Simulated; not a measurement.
## Li2HN, mode at q = (0, 0.333, 0.333) of 473.8i cm⁻¹, pattern of space group no. 1: energy from the parent against largest atomic shift, fitted and tested on a withheld row

System: Li2HN, mode at q = (0, 0.333, 0.333) of 473.8i cm⁻¹, pattern of space group no. 1, 6 Li, 3 H and 3 N in the cell. Cell as run: a = 3.498, b = 3.557, c = 7.848 Å, angles 78.2, 102.9, 90.0°, 12 atoms. From the study “What Li2HN (R3m) distorts into”.

Method: DFT LDA, scalar-relativistic, plane waves, PAW; PAW set soft_1. Settings shared by all rows: cutoff 420 eV. Each path keeps the symmetry of its pattern, so a lower phase may lie along a pattern not tried.

The table, with one value held back:

| largest atomic shift (Å) | energy from the parent (meV/atom) |
| --- | --- |
| 0 | 0.00 |
| 0.04 | ? |
| 0.08 | -0.47 |
| 0.14 | -1.16 |
| 0.22 | -1.49 |
| 0.32 | 1.72 |
| 0.45 | 17.78 |

Q: What energy from the parent should the row at largest atomic shift = 0.04 Å hold? Fit a suitable law to the other rows.

**Law.** Measured from the parent, where it is zero, the energy is expanded in even powers of the amplitude, as for a mode whose two signs are alike. In symbols, E = c2 u² + c4 u⁴ + c6 u⁶, with energy from the parent in meV/atom.

**Fit.** Least squares on 5 rows gives c2 = -79.2084, c4 = 1053.19 and c6 = -1128.14.

| largest atomic shift (Å) | computed | fit | computed − fit |
| --- | --- | --- | --- |
| 0.08 | -0.47 | -0.464 | -0.006 |
| 0.14 | -1.16 | -1.156 | -0.004 |
| 0.22 | -1.49 | -1.494 | 0.004 |
| 0.32 | 1.72 | 1.721 | -0.001 |
| 0.45 | 17.78 | 17.780 | 0.000 |

The quadratic term is negative, so the parent is unstable along this mode; the fit's minimum lies at u = 0.201 Å, 1.56 meV/atom down.

**Prediction.** At largest atomic shift = 0.04 Å the law predicts -0.124 meV/atom. The computed value is -0.12 meV/atom, within one unit of its last digit of the prediction. The row lies between zero, where the law vanishes, and the first fitted row, so this is an interpolation. The miss is of the size of the rounding of the printed values.

Measured cost of this study's runs, whether or not they are used above (LDA, Li2HN, cutoff 420 eV), all on 4 threads of Intel Xeon Platinum 8375C at 2.90GHz (Ice Lake), shared host:

| run | atoms | k-mesh | q-mesh | runs | wall time |
| --- | --- | --- | --- | --- | --- |
| SCF | 4 | 6×6×6 | – | 1 | 0.34 s |
| cell relaxation | 4 | 9×9×9 | – | 3 | 1.4 to 4.9 s each |
| DFPT phonons and Raman tensors | 4 | 9×9×9 | – | 1 | 29 s |
| DFPT phonons | 4 | 9×9×9 | 3×3×3 | 1 | 85 s |
| SCF | 12 | 6×6×6 | – | 7 | 2.6 to 4.2 s each |

[Hosts, paths, dates, database ids (printed as entryN), source tags and the programs' standing remarks are cut or masked in the printed files.]
